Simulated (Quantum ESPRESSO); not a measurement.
## Y L₃ ELNES/XANES of YAu (Pm-3m) from DFT

What does one-electron theory with a core hole give for the Y L₃ edge of YAu (Pm-3m)?

Program: Quantum ESPRESSO 7.5. Level of theory: X-ray absorption near-edge structure, plane-wave PAW LDA, one-electron final states by a Lanczos continued fraction, without spin-orbit coupling. Results are calculated unless marked as measured.

This is a report of a sequence of runs, with most program output left out.

## Step 1: The starting structure

Symmetry: Pm-3m, No. 221, cubic system. Conventional cell: a = 3.559 Å, b = 3.559 Å, c = 3.559 Å, α = 90.00°, β = 90.00°, γ = 90.00°. Nearest to Au lie 8 Y at 3.08 Å. Nearest to Y lie 8 Au at 3.08 Å. Farther neighbours are not listed.

Structure file:

```cif
data_structure
_symmetry_space_group_name_H-M 'Pm-3m'
_symmetry_Int_Tables_number 221
_cell_length_a 3.5590
_cell_length_b 3.5590
_cell_length_c 3.5590
_cell_angle_alpha 90.000
_cell_angle_beta 90.000
_cell_angle_gamma 90.000
_cell_volume 45.08
loop_
_atom_site_label
_atom_site_type_symbol
_atom_site_symmetry_multiplicity
_atom_site_Wyckoff_symbol
_atom_site_fract_x
_atom_site_fract_y
_atom_site_fract_z
_atom_site_occupancy
Au1 Au 1 a 0.00000 0.00000 0.00000 1
Y1 Y 1 b 0.50000 0.50000 0.50000 1
```

## Step 2: The field without a hole

The ground state comes first: it tells whether the system has a gap, which decides how the excited electron is treated.

The PAW data sets are made with ld1.x, with reconstruction data.

Input file scf.in:

```
&control
   calculation='scf', prefix='x', pseudo_dir='../pp', outdir='tmp', tprnfor=.true.
/
&system
   ibrav=0, nat=2, ntyp=2, nbnd=15
   ecutwfc=41, ecutrho=420
   occupations='smearing', smearing='mv', degauss=0.015
/
&electrons
   conv_thr=2.0e-08, electron_maxstep=120
   mixing_beta=0.5
/
ATOMIC_SPECIES
Au 1.0 Au.lda-n-kjpaw.UPF
Y3 1.0 Y.lda-spn-kjpaw.UPF
CELL_PARAMETERS angstrom
  3.55900000 0.00000000 0.00000000
  0.00000000 3.55900000 0.00000000
  0.00000000 0.00000000 3.55900000
ATOMIC_POSITIONS crystal
Au   0.00000000 0.00000000 0.00000000
Y3   0.50000000 0.50000000 0.50000000
K_POINTS automatic
8 8 8 0 0 0
```

Started as:

```sh
$ OMP_NUM_THREADS=1 mpirun --oversubscribe --bind-to none -np 4 pw.x -nk 4 -in scf.in > scf.out
```

It took 6.9 s on 4 MPI ranks of Intel Xeon Platinum 8488C (Sapphire Rapids), shared host; peak memory 0.1 GiB.

Absorbing atoms carry a label of their own (element plus a letter or digit), as the spectrum program needs them as separate species.

The mesh shows no gap, so the system is treated as a metal and the core electron is put at the Fermi level (neutral cell).

## Step 3: Spectrum without a core hole, Y atom 2

This cheap baseline ignores the attraction of the hole: it shows the absorber's empty states as they are in the ground state.

The absorber has 8 Au at 3.08 Å and 6 Y at 3.56 Å (cube and octahedron, as in bcc, site symmetry m-3m).

Input file xspectra.in:

```
&input_xspectra
   calculation='xanes_dipole', edge='L3'
   prefix='x', outdir='tmp', xiabs=2, xe0=13.3095
   xonly_plot=.false., x_save_file='xanes.sav'
   xniter=3000, xcheck_conv=20, xerror=0.005
   xcoordcrys=.false., xepsilon(1)=1, xepsilon(2)=0, xepsilon(3)=0
/
&plot
   xnepoint=413, xemin=-10, xemax=45, terminator=.true., cut_occ_states=.true.
   xgamma=0.4
/
&pseudos
   filecore='../Y.wfc'
/
&cut_occ
   cut_desmooth=0.1, cut_stepl=0.05, cut_stepu=0.05, cut_ierror=1e-5
/
7 7 7 0 0 0
```

Started as:

```sh
$ OMP_NUM_THREADS=1 mpirun --oversubscribe --bind-to none -np 4 xspectra.x -nk 4 -in xspectra.in > xspectra.out
```

Wall time 33 s (4 MPI ranks); peak memory 0.1 GiB; 2.2 min of CPU time.

The core hole lives too briefly for so narrow a line (tabulated full width 1.5 eV). The run keeps xgamma small, and the tables are broadened afterwards: Lorentzian half width 0.75 eV up to 4 eV, rising linearly to 1.75 eV at 25 eV (not a setting of the program: the run's 0.4 eV curve was folded afterwards with a further Lorentzian).

The Y L₃ spectrum, Y atom 2, no core hole (energy from the energy zero of the input (xe0, at the border of filled and empty states); intensity scaled to a mean of 1 over the first 20 eV; folded afterwards to Lorentzian half width 0.75 eV up to 4 eV, rising linearly to 1.75 eV at 25 eV; the points at xe0, where the cut of filled states can leave a spike, are interpolated):

```
E (eV)  intensity
 -2.00       0.14
 -1.25       0.20
 -0.50       0.37
  0.25       0.73
  1.00       0.87
  1.75       0.87
  2.50       0.95
  3.25       1.13
  4.00       1.05
  4.75       0.84
  5.50       0.79
  6.25       0.80
  7.00       0.80
  7.75       0.83
  8.50       0.87
  9.25       0.95
 10.00       1.02
 10.75       1.12
 11.50       1.14
 12.25       1.12
 13.00       1.06
 13.75       1.02
 14.50       1.05
 15.25       1.09
 16.00       1.13
 16.75       1.13
 17.50       1.14
 18.25       1.16
 19.00       1.18
 19.75       1.16
 20.50       1.14
 21.25       1.14
 22.00       1.13
 22.75       1.09
 23.50       1.07
 24.25       1.06
 25.00       1.08
 25.75       1.11
 26.50       1.16
 27.25       1.18
 28.00       1.18
 28.75       1.17
 29.50       1.16
 30.25       1.16
 31.00       1.15
 31.75       1.12
```

Main maxima below 30 eV (height): 3.5 eV (1.15), 11.2 eV (1.14), 19.0 eV (1.18) and 27.5 eV (1.18). At an L edge the dipole rule selects empty d (and weakly s) states on the absorber, and this run shows no strong white line at the onset.

## Step 4: Supercell without a hole, the energy reference

The photon energy needs a difference of total energies, so the cell and mesh of the coming hole run are first run without a hole.

Input file scf.in:

```
&control
   calculation='scf', prefix='x', pseudo_dir='../pp', outdir='tmp', tprnfor=.true.
/
&system
   ibrav=0, nat=8, ntyp=2, nbnd=54
   ecutwfc=41, ecutrho=420
   occupations='smearing', smearing='mv', degauss=0.015
/
&electrons
   conv_thr=8.0e-08, electron_maxstep=120
   mixing_beta=0.5
/
ATOMIC_SPECIES
Au 1.0 Au.lda-n-kjpaw.UPF
Y 1.0 Y.lda-spn-kjpaw.UPF
CELL_PARAMETERS angstrom
  3.55900000 3.55900000 3.55900000
  -3.55900000 3.55900000 -3.55900000
  -3.55900000 -3.55900000 3.55900000
ATOMIC_POSITIONS crystal
Au   0.00000000 0.00000000 0.00000000
Au   0.00000000 0.50000000 0.50000000
Au   0.50000000 0.00000000 0.50000000
Au   0.50000000 0.50000000 0.00000000
Y    0.50000000 0.00000000 0.00000000
Y    0.50000000 0.50000000 0.50000000
Y    0.00000000 0.00000000 0.50000000
Y    0.00000000 0.50000000 0.00000000
K_POINTS automatic
5 5 5 0 0 0
```

Started as:

```sh
$ OMP_NUM_THREADS=1 mpirun --oversubscribe --bind-to none -np 4 pw.x -nk 4 -in scf.in > scf.out
```

Run time: 36 s. Hardware: 4 MPI ranks; peak memory 0.28 GiB.

Reference energy: -2436308.777 eV with the cores included.

## Step 5: The atom with a core hole

The frozen core must hold the hole, so the absorber gets a data set of its own.

Input file Y.lda-spn-kjpaw-2pch.ld1.in:

```
&input
   title='Y', zed=39., rel=1, iswitch=3, dft='PZ',
   config='1s2 2s2 2p5 3s2 3p6 3d10 4s2 4p6 5s2 5p0 4d2'
/
&inputp
   file_pseudopw='Y.lda-spn-kjpaw-2pch.UPF', author='',
   lpaw=.true.,
   pseudotype=3,
   lloc=-1,
   rcloc=1.6,
   which_augfun='PSQ',
   rmatch_augfun_nc=.true.,
   nlcc=.true.,
   new_core_ps=.true.,
   rcore=1.2,
   tm=.true.,
   zval=12,
   lgipaw_reconstruction=.true., use_paw_as_gipaw=.true.
/
6
4S  1  0  2.00  0.00  1.08  1.40  0.0
5S  2  0  2.00  0.00  1.08  1.40  0.0
4P  2  1  6.00  0.00  1.17  1.60  0.0
5P  3  1  0.00  0.00  1.17  1.60  0.0
4D  3  2  2.00  0.00  1.08  1.80  0.0
4D  3  2  0.00  0.50  1.08  1.80  0.0
```

Started as:

```sh
$ ld1.x < Y.lda-spn-kjpaw-2pch.ld1.in > Y.lda-spn-kjpaw-2pch.ld1.out
```

Elapsed: 0.94 s, on 1 MPI rank; peak memory 0.13 GiB.

## Step 6: Supercell with XCH, Y atom 2

The holes are 6.2 Å apart. The excited electron is kept in the cell, where it fills the lowest empty states and screens the hole.

scf.in, as its differences from that of step 4:

```diff
@@ -4,3 +4,3 @@
 &system
-   ibrav=0, nat=8, ntyp=2, nbnd=54
+   ibrav=0, nat=8, ntyp=3, nbnd=55
    ecutwfc=41, ecutrho=420
@@ -14,2 +14,3 @@
 Au 1.0 Au.lda-n-kjpaw.UPF
+Y0 1.0 Y.lda-spn-kjpaw-2pch.UPF
 Y 1.0 Y.lda-spn-kjpaw.UPF
@@ -24,3 +25,3 @@
 Au   0.50000000 0.50000000 0.00000000
-Y    0.50000000 0.00000000 0.00000000
+Y0   0.50000000 0.00000000 0.00000000
 Y    0.50000000 0.50000000 0.50000000
```

Started as:

```sh
$ OMP_NUM_THREADS=1 mpirun --oversubscribe --bind-to none -np 4 pw.x -nk 4 -in scf.in > scf.out
```

Run time: 36 s. Hardware: 4 MPI ranks; peak memory 0.29 GiB; 2.4 min of CPU time.

Energy with the hole: -2434213.496 eV, cores included.

## Step 7: Spectrum with XCH, Y atom 2

The Lanczos recursion gives the spectrum without computing empty bands; each polarisation needs a run of its own on the full k mesh. xe0 is set between filled and empty states, and states below it are cut, here at the Fermi level, which holds the excited electron. The file of filecore holds the core orbital, taken from the hole-free data set.

xspectra.in, as its differences from that of step 3:

```diff
@@ -2,3 +2,3 @@
    calculation='xanes_dipole', edge='L3'
-   prefix='x', outdir='tmp', xiabs=2, xe0=13.3095
+   prefix='x', outdir='tmp', xiabs=2, xe0=13.1099
    xonly_plot=.false., x_save_file='xanes.sav'
@@ -17,2 +17,2 @@
 /
-7 7 7 0 0 0
+5 5 5 0 0 0
```

Started as:

```sh
$ OMP_NUM_THREADS=1 mpirun --oversubscribe --bind-to none -np 4 xspectra.x -nk 4 -in xspectra.in > xspectra.out
```

Wall time 3.7 min (4 MPI ranks); peak memory 0.24 GiB.

The Y L₃ spectrum, Y atom 2, excited-electron core hole (neutral cell) (energy from the energy zero of the input (xe0, at the border of filled and empty states); intensity scaled to a mean of 1 over the first 20 eV; folded afterwards to Lorentzian half width 0.75 eV up to 4 eV, rising linearly to 1.75 eV at 25 eV; the points at xe0, where the cut of filled states can leave a spike, are interpolated):

```
E (eV)  intensity
 -2.00       0.15
 -1.25       0.22
 -0.50       0.42
  0.25       0.80
  1.00       0.89
  1.75       0.91
  2.50       1.01
  3.25       1.06
  4.00       0.94
  4.75       0.79
  5.50       0.79
  6.25       0.77
  7.00       0.78
  7.75       0.81
  8.50       0.87
  9.25       0.93
 10.00       1.00
 10.75       1.08
 11.50       1.15
 12.25       1.14
 13.00       1.08
 13.75       1.02
 14.50       1.07
 15.25       1.11
 16.00       1.14
 16.75       1.15
 17.50       1.16
 18.25       1.18
 19.00       1.20
 19.75       1.19
 20.50       1.17
 21.25       1.15
 22.00       1.15
 22.75       1.13
 23.50       1.11
 24.25       1.09
 25.00       1.10
 25.75       1.15
 26.50       1.19
 27.25       1.20
 28.00       1.19
 28.75       1.19
 29.50       1.19
 30.25       1.20
 31.00       1.19
 31.75       1.16
```

Main maxima below 30 eV (height): 3.2 eV (1.06), 11.8 eV (1.16), 19.2 eV (1.20) and 27.0 eV (1.20). 

## Step 8: Spectrum with XCH, other settings, Y atom 2

Another set-up is tried: terminator from yes to no and limit of Lanczos steps from 3000 to 60.

Input file xspectra.in:

```
&input_xspectra
   calculation='xanes_dipole', edge='L3'
   prefix='x', outdir='tmp', xiabs=2, xe0=13.1099
   xonly_plot=.false., x_save_file='xanes.sav'
   xniter=60, xcheck_conv=20, xerror=0.005
   xcoordcrys=.false., xepsilon(1)=1, xepsilon(2)=0, xepsilon(3)=0
/
&plot
   xnepoint=413, xemin=-10, xemax=45, terminator=.false., cut_occ_states=.true.
   xgamma=0.4
/
&pseudos
   filecore='../Y.wfc'
/
&cut_occ
   cut_desmooth=0.1, cut_stepl=0.05, cut_stepu=0.05, cut_ierror=1e-5
/
4 4 4 0 0 0
```

Wall time 23 s (4 MPI ranks); peak memory 0.24 GiB.

The fault put into the input: a short continued fraction without a terminator.

The first core-hole run, which has the sound setting, is the one that is kept.

## Step 9: Supercell with FCH, Y atom 2

The holes are 6.2 Å apart. The excited electron is left out and a uniform background balances the charge.

Changed against the first core-hole run: core hole to FCH.

scf.in, as its differences from that of step 6:

```diff
@@ -4,5 +4,6 @@
 &system
-   ibrav=0, nat=8, ntyp=3, nbnd=55
+   ibrav=0, nat=8, ntyp=3, nbnd=54
    ecutwfc=41, ecutrho=420
    occupations='smearing', smearing='mv', degauss=0.015
+   tot_charge=1
 /
```

Started as:

```sh
$ OMP_NUM_THREADS=1 mpirun --oversubscribe --bind-to none -np 4 pw.x -nk 4 -in scf.in > scf.out
```

Elapsed: 32 s, on 4 MPI ranks; peak memory 0.29 GiB; 2.1 min of CPU time.

Energy with the hole: -2434226.503 eV, cores included.

## Step 10: Spectrum with FCH, Y atom 2

Changed against the first core-hole run: core hole to FCH.

Input file xspectra.in:

```
&input_xspectra
   calculation='xanes_dipole', edge='L3'
   prefix='x', outdir='tmp', xiabs=2, xe0=12.9311
   xonly_plot=.false., x_save_file='xanes.sav'
   xniter=3000, xcheck_conv=20, xerror=0.005
   xcoordcrys=.false., xepsilon(1)=1, xepsilon(2)=0, xepsilon(3)=0
/
&plot
   xnepoint=413, xemin=-10, xemax=45, terminator=.true., cut_occ_states=.true.
   xgamma=0.4
/
&pseudos
   filecore='../Y.wfc'
/
&cut_occ
   cut_desmooth=0.1, cut_stepl=0.05, cut_stepu=0.05, cut_ierror=1e-5
/
5 5 5 0 0 0
```

Started as:

```sh
$ OMP_NUM_THREADS=1 mpirun --oversubscribe --bind-to none -np 4 xspectra.x -nk 4 -in xspectra.in > xspectra.out
```

Elapsed: 3.5 min, on 4 MPI ranks; peak memory 0.24 GiB; 14 min of CPU time.

```
E (eV)  first run  this run
  -2.0       0.15      0.14
  -1.0       0.27      0.25
   0.0       0.68      0.62
   1.0       0.89      0.91
   2.0       0.94      0.94
   3.0       1.06      1.05
   4.0       0.94      1.00
   5.0       0.79      0.79
   6.0       0.77      0.78
   7.0       0.78      0.78
   8.0       0.83      0.81
   9.0       0.90      0.89
  10.0       1.00      0.97
  11.0       1.11      1.08
  12.0       1.15      1.16
  13.0       1.08      1.11
  14.0       1.03      1.03
  15.0       1.10      1.09
  16.0       1.14      1.13
  17.0       1.15      1.16
  18.0       1.18      1.18
  19.0       1.20      1.20
  20.0       1.19      1.20
  21.0       1.16      1.17
  22.0       1.15      1.16
  23.0       1.12      1.13
  24.0       1.09      1.11
  25.0       1.10      1.10
  26.0       1.17      1.16
  27.0       1.20      1.21
  28.0       1.19      1.20
  29.0       1.19      1.19
  30.0       1.20      1.20
  31.0       1.19      1.20
  32.0       1.15      1.17
```

The scaled spectrum changes by 2 % r.m.s. The highest intensity below 24 eV goes from 19.2 eV (1.20) to 19.5 eV (1.21).

The photon energy of the zero moves by -0.08 eV.

[end of part 1 of 2]

[Logs are printed without paths, hosts, clocks, repeated set-up lines and the standing remarks that a program may print on its own settings, such as how far it seeks lower states.]

[Hosts, paths, dates, database ids (printed as entryN), source tags and the programs' standing remarks are cut or masked in the printed files.]

[Lists of maxima count a maximum above −3 eV only where it reaches 4 % of the highest in the window and stands out from its surroundings by 2 % of it (1.5 % where it reaches 55 %); shoulders and weaker maxima are passed over, and of the rest the first, up to two pre-edge ones and the few strongest are named.]
